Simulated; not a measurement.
```json
{"subject": "In2O3 (Ia-3) as a reference phase", "lattice_ang": [[-5.0799, 5.0799, 5.0799], [5.0799, -5.0799, 5.0799], [5.0799, 5.0799, -5.0799]], "atoms": [["In", 0.284, 0.534, 0.75], ["In", 0.716, 0.466, 0.25], ["In", 0.0, 0.5, 0.0], ["In", 0.0, 0.0, 0.5], ["In", 0.75, 0.284, 0.534], ["In", 0.25, 0.716, 0.466], ["In", 0.784, 0.034, 0.75], ["In", 0.216, 0.966, 0.25], ["In", 0.534, 0.75, 0.284], ["In", 0.75, 0.784, 0.034], ["In", 0.5, 0.0, 0.0], ["In", 0.5, 0.5, 0.5], ["In", 0.25, 0.216, 0.966], ["In", 0.466, 0.25, 0.716], ["In", 0.966, 0.25, 0.216], ["In", 0.034, 0.75, 0.784], ["O", 0.5368, 0.7723, 0.5447], ["O", 0.7723, 0.5447, 0.5368], ["O", 0.5079, 0.2355, 0.9632], ["O", 0.7725, 0.7277, 0.2645], ["O", 0.2277, 0.4553, 0.4632], ["O", 0.2725, 0.0079, 0.0447], ["O", 0.4553, 0.4632, 0.2277], ["O", 0.9553, 0.7275, 0.9921], ["O", 0.7355, 0.2275, 0.2723], ["O", 0.9632, 0.5079, 0.2355], ["O", 0.2355, 0.9632, 0.5079], ["O", 0.0447, 0.2725, 0.0079], ["O", 0.0368, 0.4921, 0.7645], ["O", 0.7275, 0.9921, 0.9553], ["O", 0.2723, 0.7355, 0.2275], ["O", 0.9921, 0.9553, 0.7275], ["O", 0.7277, 0.2645, 0.7725], ["O", 0.2645, 0.7725, 0.7277], ["O", 0.2275, 0.2723, 0.7355], ["O", 0.4921, 0.7645, 0.0368], ["O", 0.0079, 0.0447, 0.2725], ["O", 0.7645, 0.0368, 0.4921], ["O", 0.5447, 0.5368, 0.7723], ["O", 0.4632, 0.2277, 0.4553]], "method": "plane-wave PAW DFT, r2SCAN; relaxation of a reference phase for chemical potentials; PAW set soft_1", "program": "unnamed code", "settings": "cutoff 500 eV, 4×4×4 k-mesh, smearing width 0.01 eV, PAW set soft 1", "cost": "1 run, 2.1 min in all on 4 threads of Arm Neoverse V1, shared host (the runs of this entry)", "results": {"formation_energy_from_in_body_centred_tetragonal_and_o_o2_molecule": "-1.844 eV/atom", "volume_per_atom_start_and_end": "13.17 and 13.11 Å³", "cell_vectors_at_the_end_lengths": "8.799, 8.799, 8.799 Å"}}
```

[Logs are printed without paths, hosts, clocks, repeated set-up lines and the standing remarks that a program may print on its own settings, such as how far it seeks lower states.]

[Hosts, paths, dates, database ids (printed as entryN), source tags and the programs' standing remarks are cut or masked in the printed files.]
